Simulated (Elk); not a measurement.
An input for Elk 11.2.3 (patched build) (ZnSe (Stilleite)):

```
tasks
  185
  186
  187

xctype
  20

rgkmax
  8.5

gmaxvr
  18.0

lmaxapw
  10

lmaxo
  8

nxlo
  2

lorbcnd
  .true.

autolinengy
  .true.

tshift
  .false.

ngridk
  4 4 4

vkloff
  0.05 0.15 0.25

nempty
  10

swidth
  0.00551

scissor
  0.05715

gmaxrf
  2.5

wplot
  236 100 0
  0.0 0.4351

optcomp
  1 1
  2 2
  3 3

nvbse
  2

ncbse
  2

sppath
  './'

avec
  -0.0000000000 5.3551058920 5.3551058920
  5.3551058920 -0.0000000000 5.3551058920
  5.3551058920 5.3551058920 0.0000000000

atoms
  2
  'Zn.in'
  1
  0.0000000000 0.0000000000 0.0000000000
  'Se.in'
  1
  0.2500000000 0.2500000000 0.2500000000
```

```sh
OMP_NUM_THREADS=4 elk > log
```

**Question.** Estimate wall time and host memory on 4 threads of Arm Neoverse V1, shared host.

It took 34 s; on shared hardware allow 17 s to 69 s. Peak host memory was 0.14 GiB.

The matrix is small, so building the kernel's matrix elements and any screening outweighs its diagonalisation.

[Paths, hosts, dates, memory and timing lines, banners, echoed tables and standing remarks are left out of the program output.]

[Logs are printed without paths, hosts, clocks, repeated set-up lines and the standing remarks that a program may print on its own settings, such as how far it seeks lower states.]

[Runs of the session that timed out or met a known fault of the program may be left out.]

[Hosts, paths, dates, database ids (printed as entryN), source tags and the programs' standing remarks are cut or masked in the printed files.]
